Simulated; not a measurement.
# Charge state +1 of C_Si-V_C in SiC (F-43m)

Aim: the structure, spin and electronic states of C_Si-V_C in SiC (F-43m) with charge +1. The model is a cell of 64 host atoms with 1 site emptied and 1 C put on a site of the host.

Method: plane-wave PAW DFT, LDA; relaxation and single points of a defect supercell at fixed charge in a uniform background.

### 1. The structure

The cell holds 63 atoms: 31 Si and 32 C. Cell: a = 8.658 Å, b = 8.658 Å, c = 8.658 Å, α = 90.0°, β = 90.0°, γ = 90.0°. It derives from SiC (space group F-43m). Nearest the centre at fractional (0.438, 0.438, 0.438): C56 at 0.94 Å, C30 at 2.36 Å, C45 at 2.36 Å, C52 at 2.36 Å, Si33 at 2.36 Å, Si11 at 2.36 Å, Si18 at 2.36 Å, Si27 at 3.20 Å. The cell carries charge +1.

Known beforehand: the electronic dielectric constant, 7.06, and the static one, 10.43, computed on the host (DFPT, PBEsol, on the r2SCAN cell), and a cell off the functional's own equilibrium shifts the ionic part.

The cell's shortest repeat is 8.7 Å.

The run is spin-polarised, with the moment locked to 1 μB.

### 2. Geometry, LDA

Each atom starts 0.05 Å or so off its site in a random direction: a symmetric start keeps its symmetry, and would miss off-centre moves and Jahn–Teller distortions. Forces are taken at the zone centre alone. The cell holds 1 electron fewer than the neutral one, with a uniform background that keeps it neutral on the whole. The electron count is odd, so at least one spin is unpaired; this run locks the moment at 1 μB.

Contents of qp1_M1.relax_smeared/input.yaml:

```yaml
crystal:
  lattice:
    - [8.65794604, 0.0, 0.0]
    - [0.0, 0.0, -8.65794604]
    - [0.0, 8.65794604, 0.0]
  atoms:
    - { symbol: Si, position: [0.0, 0.0, 0.0] }
    - { symbol: Si, position: [0.0, 0.25, 0.25] }
    - { symbol: Si, position: [0.25, 0.0, 0.25] }
    - { symbol: Si, position: [0.25, 0.25, 0.0] }
    - { symbol: C, position: [0.125, 0.125, 0.375] }
    - { symbol: C, position: [0.125, 0.375, 0.125] }
    - { symbol: C, position: [0.375, 0.125, 0.125] }
    - { symbol: Si, position: [0.0, 0.0, 0.5] }
    - { symbol: Si, position: [0.0, 0.25, 0.75] }
    - { symbol: Si, position: [0.25, 0.0, 0.75] }
    - { symbol: Si, position: [0.25, 0.25, 0.5] }
    - { symbol: C, position: [0.125, 0.125, 0.875] }
    - { symbol: C, position: [0.125, 0.375, 0.625] }
    - { symbol: C, position: [0.375, 0.125, 0.625] }
    - { symbol: C, position: [0.375, 0.375, 0.875] }
    - { symbol: Si, position: [0.0, 0.5, 0.0] }
    - { symbol: Si, position: [0.0, 0.75, 0.25] }
    - { symbol: Si, position: [0.25, 0.5, 0.25] }
    - { symbol: Si, position: [0.25, 0.75, 0.0] }
    - { symbol: C, position: [0.125, 0.625, 0.375] }
    - { symbol: C, position: [0.125, 0.875, 0.125] }
    - { symbol: C, position: [0.375, 0.625, 0.125] }
    - { symbol: C, position: [0.375, 0.875, 0.375] }
    - { symbol: Si, position: [0.0, 0.5, 0.5] }
    - { symbol: Si, position: [0.0, 0.75, 0.75] }
    - { symbol: Si, position: [0.25, 0.5, 0.75] }
    - { symbol: Si, position: [0.25, 0.75, 0.5] }
    - { symbol: C, position: [0.125, 0.625, 0.875] }
    - { symbol: C, position: [0.125, 0.875, 0.625] }
    - { symbol: C, position: [0.375, 0.625, 0.625] }
    - { symbol: C, position: [0.375, 0.875, 0.875] }
    - { symbol: Si, position: [0.5, 0.0, 0.0] }
    - { symbol: Si, position: [0.5, 0.25, 0.25] }
    - { symbol: Si, position: [0.75, 0.0, 0.25] }
    - { symbol: Si, position: [0.75, 0.25, 0.0] }
    - { symbol: C, position: [0.625, 0.125, 0.375] }
    - { symbol: C, position: [0.625, 0.375, 0.125] }
    - { symbol: C, position: [0.875, 0.125, 0.125] }
    - { symbol: C, position: [0.875, 0.375, 0.375] }
    - { symbol: Si, position: [0.5, 0.0, 0.5] }
    - { symbol: Si, position: [0.5, 0.25, 0.75] }
    - { symbol: Si, position: [0.75, 0.0, 0.75] }
    - { symbol: Si, position: [0.75, 0.25, 0.5] }
    - { symbol: C, position: [0.625, 0.125, 0.875] }
    - { symbol: C, position: [0.625, 0.375, 0.625] }
    - { symbol: C, position: [0.875, 0.125, 0.625] }
    - { symbol: C, position: [0.875, 0.375, 0.875] }
    - { symbol: Si, position: [0.5, 0.5, 0.0] }
    - { symbol: Si, position: [0.5, 0.75, 0.25] }
    - { symbol: Si, position: [0.75, 0.5, 0.25] }
    - { symbol: Si, position: [0.75, 0.75, 0.0] }
    - { symbol: C, position: [0.625, 0.625, 0.375] }
    - { symbol: C, position: [0.625, 0.875, 0.125] }
    - { symbol: C, position: [0.875, 0.625, 0.125] }
    - { symbol: C, position: [0.875, 0.875, 0.375] }
    - { symbol: C, position: [0.5, 0.5, 0.5] }
    - { symbol: Si, position: [0.5, 0.75, 0.75] }
    - { symbol: Si, position: [0.75, 0.5, 0.75] }
    - { symbol: Si, position: [0.75, 0.75, 0.5] }
    - { symbol: C, position: [0.625, 0.625, 0.875] }
    - { symbol: C, position: [0.625, 0.875, 0.625] }
    - { symbol: C, position: [0.875, 0.625, 0.625] }
    - { symbol: C, position: [0.875, 0.875, 0.875] }
  host:
    repeats: [2, 2, 2]
    atoms:
      - { symbol: Si, position: [0.0, 0.0, 0.0] }
      - { symbol: Si, position: [0.0, 0.5, 0.5] }
      # ... 6 more atoms of the perfect host
total_charge: 1
basis:
  ecutwfc: 420
  xc_grid: 2
hamiltonian:
  xc: lda
kpoints:
  mp_grid: { grid: [1, 1, 1] }
magnetization:
  spin_polarized: true
  initial_magnetization: 1
  spin_locking: { lock_magnetization: hard }
scf:
  occupations: { method: fermi_dirac, width: 0.01 }
  max_iter: 60
output:
  forces: true
  charged_corrections:
    epsilon: 7.06
    static_epsilon: 10.43
    defect_position: [0.4375, 0.4375, 0.4375]
relax:
  f_tol: 0.01
  max_steps: 80
  random_displacement: { amplitude: 0.05, seed: 5948 }
checkpoint:
  write: "../qp1_M1.relax_smeared.run"
  compress: false
  write_wavefunctions: true
  write_every: 100000
```

Run with:

```
$ dft run input.yaml --threads 4 --pin off --max-ram 9420MiB --backend cpu --events-out ev --progress --plain --runs-dir out
```

Numbers of over 12 decimals in the logs are rounded to 6 here.

The log of the run:

```text
[... repeated set-up lines and file paths are left out, and long positions are rounded to six places ...]
Engine: dft, aarch64-unknown-linux-gnu
Pseudopotentials: kind: paw
Pseudopotential: Si, paw, valence charge 4, recommended cutoff 420 eV (normal), Si.paw
Pseudopotential: C, paw, valence charge 4, recommended cutoff 420 eV (normal), C.paw
Functional definition: SPW92
  exchange = slater_x
  correlation = pw_c
Crystal: 63 atoms, lattice volume = 649.000 Å³
Basis set: ecut = 420 eV, 12797 PW (Γ), exchange–correlation on 120×120×120 points (8 copies of the dense FFT grid, shifted against one another)
Bands: 189, of which v1, the nominal top of the filled ones, is band 126 counted from 1 (125 counted from 0)
Symmetry: 1 space group operations
k-points: 1
Non-local potential: Si, projectors of the file, l = 0: 2, l = 1: 2, l = 2: 2
Non-local potential: C, projectors of the file, l = 0: 2, l = 1: 2, l = 2: 1
PAW form: soft (Blöchl's): semilocal exchange-correlation on the pseudo side does not see the compensation charge
PAW frozen core: Si, regenerated for the run's functional, and the local potential with it (the file was generated under x = pbe(κ = 0.804, μ = 0.219515), c = pbe(β = 0.066725))
PAW frozen core: C, regenerated for the run's functional, and the local potential with it (the file was generated under x = pbe(κ = 0.804, μ = 0.219515), c = pbe(β = 0.066725))
PAW one-centre angular grid: Si, 110 points (default); XC on 64 Gauss nodes
PAW one-centre angular grid: C, 110 points (default); XC on 64 Gauss nodes
Initial density: superposition of atomic densities (chi_scale 0.1, normalization cell)
Starting moments: Σ|m| = 1 μB on 63 of 63 sites
Initial wavefunctions: pseudopotential atomic-orbital guess
Functional: x = slater, c = lda
SCF iter   1: F=—  HF=-26720.933151 eV  |F-HF|=—  |Δ(HF+E_count)|=         —  Δρ=7.93e-2 (↑7.86e-2 ↓7.93e-2)  dr2=2.04e2  dr2_m=1.13e-1  M=1.000 μB ∫|m|=1.008 μB  β_m=0.30  ethr=3.10e-3  ⟨swp⟩=6.0  Hψ=1724  notcnv=0  defer=43
preconditioner: auto → Resta (q_TF=auto, 2.329 Å⁻¹)  ε∞=4.3  [insulator: Δε(μ)=0.389 eV  Ē_g=12.804 eV  σ=0.010 eV  W_gap=1.00  n_scr=146 (ndim 8)  ℏωp=23.1 eV  f_vac=0.000  D(μ)=0.00/eV (n_scr^D=0)  ε∞_Penn≈4.3]
spin=Collinear: Resta preconditioning applied to the charge; magnetization (m = ρ↑ − ρ↓) channel mixes plain (no charge-response kernel on spin).
SCF iter   2: F=—  HF=-26676.642575 eV  |F-HF|=—  |Δ(HF+E_count)|=    4.43e1  Δρ=4.30e-2 (↑4.30e-2 ↓4.30e-2)  dr2=5.87e1  dr2_m=9.04e-2  M=1.000 μB ∫|m|=1.014 μB  β_m=0.47  ethr=3.10e-3  ⟨swp⟩=3.0  Hψ=711  notcnv=0  defer=114
SCF iter   3: F=—  HF=-26658.786680 eV  |F-HF|=—  |Δ(HF+E_count)|=    1.79e1  Δρ=1.15e-2 (↑1.15e-2 ↓1.15e-2)  dr2=2.30e0  dr2_m=1.73e-2  M=1.000 μB ∫|m|=1.052 μB  β_m=0.63  ethr=3.10e-3  ⟨swp⟩=3.0  Hψ=707  notcnv=0  defer=116
SCF iter   4: F=—  HF=-26658.158805 eV  |F-HF|=—  |Δ(HF+E_count)|=   6.28e-1  Δρ=4.14e-3 (↑4.14e-3 ↓3.48e-3)  dr2=3.97e-1  dr2_m=2.22e-3  M=1.000 μB ∫|m|=1.077 μB  β_m=0.61  ethr=9.16e-4  ⟨swp⟩=3.0  Hψ=551  notcnv=0  defer=115
SCF iter   5: F=—  HF=-26658.086603 eV  |F-HF|=—  |Δ(HF+E_count)|=   7.22e-2  Δρ=8.55e-4 (↑7.05e-4 ↓8.55e-4)  dr2=1.97e-2  dr2_m=3.34e-4  M=1.000 μB ∫|m|=1.088 μB  β_m=0.74  ethr=1.58e-4  ⟨swp⟩=3.0  Hψ=482  notcnv=0  defer=115
SCF iter   6: F=—  HF=-26658.085165 eV  |F-HF|=—  |Δ(HF+E_count)|=   1.44e-3  Δρ=3.37e-4 (↑3.37e-4 ↓2.58e-4)  dr2=3.05e-3  dr2_m=4.74e-5  M=1.000 μB ∫|m|=1.091 μB  β_m=0.75  ethr=7.84e-6  ⟨swp⟩=3.0  Hψ=472  notcnv=0  defer=115
SCF iter   7: F=—  HF=-26658.084979 eV  |F-HF|=—  |Δ(HF+E_count)|=   1.85e-4  Δρ=1.11e-4 (↑1.11e-4 ↓9.81e-5)  dr2=1.59e-4  dr2_m=9.11e-6  M=1.000 μB ∫|m|=1.092 μB  β_m=0.83  ethr=1.21e-6  ⟨swp⟩=2.5  Hψ=484  notcnv=0  defer=115
SCF iter   8: F=—  HF=-26658.084946 eV  |F-HF|=—  |Δ(HF+E_count)|=   3.33e-5  Δρ=3.01e-5 (↑3.01e-5 ↓2.82e-5)  dr2=2.49e-5  dr2_m=9.46e-7  M=1.000 μB ∫|m|=1.092 μB  β_m=0.80  ethr=6.33e-8  ⟨swp⟩=2.0  Hψ=571  notcnv=0  defer=115
SCF iter   9: F=—  HF=-26658.084942 eV  |F-HF|=—  |Δ(HF+E_count)|=   3.77e-6  Δρ=7.21e-6 (↑7.21e-6 ↓6.19e-6)  dr2=4.42e-7  dr2_m=1.53e-7  M=1.000 μB ∫|m|=1.092 μB  β_m=0.87  ethr=9.96e-10  ⟨swp⟩=3.0  Hψ=1122  notcnv=0
SCF iter  10: F=-26658.084942 eV  HF=-26658.084942 eV  |F-HF|=5.14e-8  |Δ(HF+E_count)|=   5.71e-8  Δρ=2.07e-6 (↑2.07e-6 ↓1.94e-6)  dr2=7.35e-8  dr2_m=1.22e-8  M=1.000 μB ∫|m|=1.092 μB  ethr=1.76e-10  ⟨swp⟩=3.0  Hψ=838  notcnv=0
SCF 1 converged in 10 iterations: F = -26658.084942 eV  dr2 = 7.35e-8
  greatest PAW one-centre occupation: 0.684 electrons in one spin orbital (limit 2), on the C atom at site 55 (counted from 0), in its partial waves of l = 0
relax step   1: F+E_penalty+E_count = -26658.08494232 eV  Δ(F+E_penalty+E_count) = +0.000e0 eV  max|allowed force component| = 2.867e0 eV/Å  Δτ_max = 0.0000 Å  (10 SCF iters, dr2 threshold 2.50e-6 eV, accepted)
[... the SCF cycles and remarks between the steps are left out from here to the last step ...]
relax step   2: F+E_penalty+E_count = -26660.60540329 eV  Δ(F+E_penalty+E_count) = -2.520e0 eV  max|allowed force component| = 2.097e0 eV/Å  Δτ_max = 0.1982 Å  (7 SCF iters, dr2 threshold 1.00e-4 eV, accepted)
relax step   3: F+E_penalty+E_count = -26662.59128799 eV  Δ(F+E_penalty+E_count) = -1.986e0 eV  max|allowed force component| = 1.353e0 eV/Å  Δτ_max = 0.1932 Å  (8 SCF iters, dr2 threshold 1.00e-4 eV, accepted)
relax step   4: F+E_penalty+E_count = -26662.96764302 eV  Δ(F+E_penalty+E_count) = -3.764e-1 eV  max|allowed force component| = 6.108e-1 eV/Å  Δτ_max = 0.1956 Å  (7 SCF iters, dr2 threshold 1.00e-4 eV, accepted)
relax step   5: F+E_penalty+E_count = -26663.02146659 eV  Δ(F+E_penalty+E_count) = -5.382e-2 eV  max|allowed force component| = 8.634e-2 eV/Å  Δτ_max = 0.0324 Å  (6 SCF iters, dr2 threshold 7.60e-5 eV, accepted)
relax step   6: F+E_penalty+E_count = -26663.02314300 eV  Δ(F+E_penalty+E_count) = -1.676e-3 eV  max|allowed force component| = 1.387e-2 eV/Å  Δτ_max = 0.0061 Å  (6 SCF iters, dr2 threshold 4.66e-7 eV, accepted)
SCF iter   1: F=—  HF=-26663.023324 eV  |F-HF|=—  |Δ(HF+E_count)|=         —  Δρ=4.04e-5 (↑4.04e-5 ↓3.66e-5)  dr2=3.57e-5  dr2_m=5.52e-7  M=1.000 μB ∫|m|=1.083 μB  β_m=0.30  ethr=1.89e-7  ⟨swp⟩=4.0  Hψ=877  notcnv=0  defer=115
SCF iter   2: F=—  HF=-26663.023230 eV  |F-HF|=—  |Δ(HF+E_count)|=   9.45e-5  Δρ=2.73e-5 (↑2.73e-5 ↓2.51e-5)  dr2=1.46e-5  dr2_m=3.07e-7  M=1.000 μB ∫|m|=1.083 μB  β_m=0.57  ethr=1.42e-8  ⟨swp⟩=1.0  Hψ=436  notcnv=0  defer=115
SCF iter   3: F=—  HF=-26663.023226 eV  |F-HF|=—  |Δ(HF+E_count)|=   3.97e-6  Δρ=6.88e-6 (↑6.88e-6 ↓5.03e-6)  dr2=7.44e-7  dr2_m=3.85e-8  M=1.000 μB ∫|m|=1.083 μB  β_m=0.60  ethr=5.84e-9  ⟨swp⟩=2.0  Hψ=448  notcnv=0  defer=115
iter 4 did not close the SCF: its close was put off for a magnetic moment that had not settled (scf_convergence_deferred on its scf_iter line)
SCF iter   4: F=-26663.023226 eV  HF=-26663.023226 eV  |F-HF|=3.38e-8  |Δ(HF+E_count)|=   1.01e-7  Δρ=2.20e-6 (↑1.79e-6 ↓2.20e-6)  dr2=8.48e-8  dr2_m=3.16e-9  M=1.000 μB ∫|m|=1.083 μB  β_m=0.66  ethr=3.98e-11  ⟨swp⟩=2.5  Hψ=1212  notcnv=0
iter 5 did not close the SCF: its close was put off for a magnetic moment that had not settled (scf_convergence_deferred on its scf_iter line)
SCF iter   5: F=-26663.023226 eV  HF=-26663.023226 eV  |F-HF|=4.68e-9  |Δ(HF+E_count)|=   7.89e-9  Δρ=7.81e-7 (↑7.81e-7 ↓5.86e-7)  dr2=1.09e-8  dr2_m=9.07e-10  M=1.000 μB ∫|m|=1.083 μB  β_m=0.72  ethr=3.38e-11  ⟨swp⟩=2.0  Hψ=1022  notcnv=0
SCF iter   6: F=-26663.023226 eV  HF=-26663.023226 eV  |F-HF|=1.60e-10  |Δ(HF+E_count)|=  6.22e-10  Δρ=1.75e-7 (↑1.75e-7 ↓1.71e-7)  dr2=5.65e-10  dr2_m=5.08e-11  M=1.000 μB ∫|m|=1.083 μB  ethr=4.35e-12  ⟨swp⟩=1.0  Hψ=899  notcnv=0
SCF 7 converged in 6 iterations: F = -26663.023226 eV  dr2 = 5.65e-10
relax step   7: F+E_penalty+E_count = -26663.02322576 eV  Δ(F+E_penalty+E_count) = -8.276e-5 eV  max|allowed force component| = 3.492e-3 eV/Å  Δτ_max = 0.0020 Å  (6 SCF iters, accepted)
NSCF: frozen V_eff on 1 k-points
the band table was solved once a step of the walk had ended and its energy, with any forces and stress, was formed, with the checks that follow a solve (2110 applications of the Hamiltonian). They found nothing against the state; [...]
SCF converged after 6 iterations
Stability checked in part: among states of this total moment the steps that led to this state did not find it unstable. No probe was made; neither looks for a lower state of another moment (fixed_total_moment; see scf.lower_state_search)
Magnetization: 1.0000 μB (126.0000 up, 125.0000 down)
Absolute magnetization: 1.0859 μB (∫|ρ↑−ρ↓|, with the PAW one-centre terms)
Spin contamination: 0.0011 ħ² per cell (⟨S²⟩ above its minimum at these occupations)
Per-site moments (μB) at R_I (Å): [(0.00254667, 0.771807), (0.00123265, 0.768770), (0.00123676, 0.768773), [... 60 left out ...]
Free energy (F): -26663.023226 eV
Harris-Foulkes:  -26663.023226 eV  (|F-HF|=1.60e-10)
Internal energy: -26663.023200 eV  (E = F + TS)
E sigma→0 (E₀):  -26663.023213 eV
Entropy (-TS):   -0.000026 eV (-0.000 meV/atom)
Fermi energy:    10.563243 (↑ 10.588718, ↓ 9.878874) eV
--- Per-component energies (eV) ---
  E_band       = 834.242079
  E_kinetic    = 4298.512827
  E_local      = -3603.263340  (includes V_loc(G=0)·N_el)
  E_nonlocal   = 1694.588635
  E_hartree    = 1107.369679
  E_xc         = -3283.098062
  E_vxc        = -3436.382409  (∫ρ·V_xc dr)
  E_paw        = -18010.058559  (= ΣΔE_a)
  E_vpaw       = -333.953618  (= ΣTr[D̂ρ^β])
  E_aug_tail   = 0.000486  (compensation charges beyond the density's cutoff)
  E_ewald      = -8871.699759
  E_core_change = 4.624893  (= ΣΔE_core)
  E_smearing   = -0.000026  (= −TS)
  E_closure    = 0.000000  (closes the sum)
  E_deformation_potential = 18.050924  (in the stress; not in F)
  Σ components = -26663.023226   (vs F -26663.023226, Δ=0.00e0)
--- Forces (eV/Å), atoms counted from 1 ---
  atom   1  Si     0.00014780    -0.00035594     0.00028162
  atom   2  Si    -0.00151163    -0.00007075     0.00039316
  [... 8 atoms left out ...]
  atom  11  Si     0.00087768     0.00237916     0.00107181
  [... 2 atoms left out ...]
  atom  14  C      0.00004110     0.00023729    -0.00022896
  [... 3 atoms left out ...]
  atom  18  Si     0.00055844    -0.00068082    -0.00349205
  [... 11 atoms left out ...]
  atom  30  C      0.00117238    -0.00159535     0.00072423
  [... 2 atoms left out ...]
  atom  33  Si    -0.00124252     0.00165180    -0.00193835
  [... 2 atoms left out ...]
  atom  36  C      0.00099294    -0.00023318     0.00036373
  [... 4 atoms left out ...]
  atom  41  Si     0.00009002     0.00153210     0.00142775
  [... 3 atoms left out ...]
  atom  45  C     -0.00131097    -0.00184441    -0.00152877
  [... 6 atoms left out ...]
  atom  52  C     -0.00020902     0.00030410     0.00073258
  [... 3 atoms left out ...]
  atom  56  C     -0.00321603    -0.00162092     0.00283073
  [... 7 atoms left out ...]
  max |Σ_I F_I| component: 2.77e-6 eV/Å
--- Charged-cell corrections in eV (Makov–Payne, q = +1.000 e, ε = 10.430) ---
  F (periodic)     = -26663.023226  (uncorrected; the corrections below are reported, never added to it)
  E_corr1          = +0.226218  (monopole, q²α_M/2εL)
  F Makov-Payne    = -26662.797008  (F + E_corr1; no measured alignment; for a localised charge, not one spread in a band: unchecked)
  no potential alignment in this run, which stands beside a crystal: run the host's input off dft write-host-input, and read the two finished runs by dft place-levels (neither reads a slab, a wire or a sheet, whose cell leaves a vacuum)
--- Band table (eV) ---
  k-point 0 ↑: bands = ["-6.4368", "-5.5785", "-4.5656", "-4.5653", [... 181 left out ...] "17.9914", "18.0539", "18.0723", "18.0731"]
  k-point 0 ↓: bands = ["-6.3854", "-5.5238", "-4.5520", "-4.5518", [... 181 left out ...] "18.0173", "18.0903", "18.0928", "18.0936"]
--- Relaxed structure (7 steps of the walk, 7 accepted, 0 SCFs on fresh bases) ---
  F+E_penalty+E_count = -26663.02322576 eV   max|allowed force component| = 3.492e-3 eV/Å
  atoms:
    - { symbol: Si, position: [-0.000251, -0.000165, -0.000632] }
    - { symbol: Si, position: [-0.002973, 0.248554, 0.248080] }
    [... 8 atoms left out ...]
    - { symbol: Si, position: [0.243371, 0.243505, 0.498621] }
    [... 2 atoms left out ...]
    - { symbol: C, position: [0.375549, 0.128250, 0.621250] }
    [... 3 atoms left out ...]
    - { symbol: Si, position: [0.243383, 0.499073, 0.243039] }
    [... 11 atoms left out ...]
    - { symbol: C, position: [0.396958, 0.613081, 0.612615] }
    [... 2 atoms left out ...]
    - { symbol: Si, position: [0.499103, 0.243415, 0.242944] }
    [... 2 atoms left out ...]
    - { symbol: C, position: [0.621656, 0.128228, 0.375182] }
    [... 4 atoms left out ...]
    - { symbol: Si, position: [0.498906, 0.257019, 0.745085] }
    [... 3 atoms left out ...]
    - { symbol: C, position: [0.613001, 0.397048, 0.612619] }
    [... 6 atoms left out ...]
    - { symbol: C, position: [0.612993, 0.613084, 0.396581] }
    [... 3 atoms left out ...]
    - { symbol: C, position: [0.535054, 0.535140, 0.534668] }
    [... 7 atoms left out ...]
```

The job ended after 40 s (4 threads of Arm Neoverse V1, shared host; peak memory 0.95 GiB).

The steps of the relaxation:

```tsv
step	energy less that of the first step (eV)	largest force component (eV/Å)
1	0.0000	2.8667
2	-2.5205	2.0974
3	-4.5063	1.3532
4	-4.8827	0.6108
5	-4.9365	0.0863
6	-4.9382	0.0139
7	-4.9383	0.0035
```

The atoms that moved most (Å, from the sites as typed, ahead of the random displacement, the mean shift of all atoms taken out):

```tsv
atom	dx	dy	dz	length
C56	0.302	0.302	-0.302	0.523
C52	-0.105	0.189	0.105	0.240
C30	0.189	-0.105	0.105	0.240
C45	-0.105	-0.105	-0.189	0.240
Si33	-0.009	-0.059	0.059	0.084
Si11	-0.059	-0.010	0.058	0.084
Si18	-0.059	-0.058	0.010	0.084
Si41	-0.011	-0.041	-0.059	0.072
```

The largest force component ends at 0.0035 eV/Å, within the tolerance of 0.01 eV/Å. The energy fell by 4.94 eV, counted from the randomly displaced start.

The atoms nearest to the centre after the run:

```tsv
atom	distance (Å)
C56	1.461
C45	2.175
C30	2.175
C52	2.178
Si11	2.434
Si18	2.438
Si33	2.438
Si41	3.133
Si26	3.134
Si43	3.135
Si27	3.136
Si50	3.138
Si49	3.139
C14	3.160
C13	3.161
C36	3.163
```

Among the atoms that came to bonding distance: C30–C56 1.53 Å (from 1.87); C45–C56 1.53 Å (from 1.87); C52–C56 1.53 Å (from 1.87).

(Continued in part 2 of 2.)

[Logs are printed without paths, hosts, clocks, repeated set-up lines and the standing remarks that a program may print on its own settings, such as how far it seeks lower states.]

[Hosts, paths, dates, database ids (printed as entryN), source tags and the programs' standing remarks are cut or masked in the printed files.]

[A defect's name tells the site on which it was built; relaxed atoms can leave that site.]

[For some hosts the program warned that the k-mesh of the response run may be too coarse for force constants and the static dielectric constant; such warnings are not shown here.]
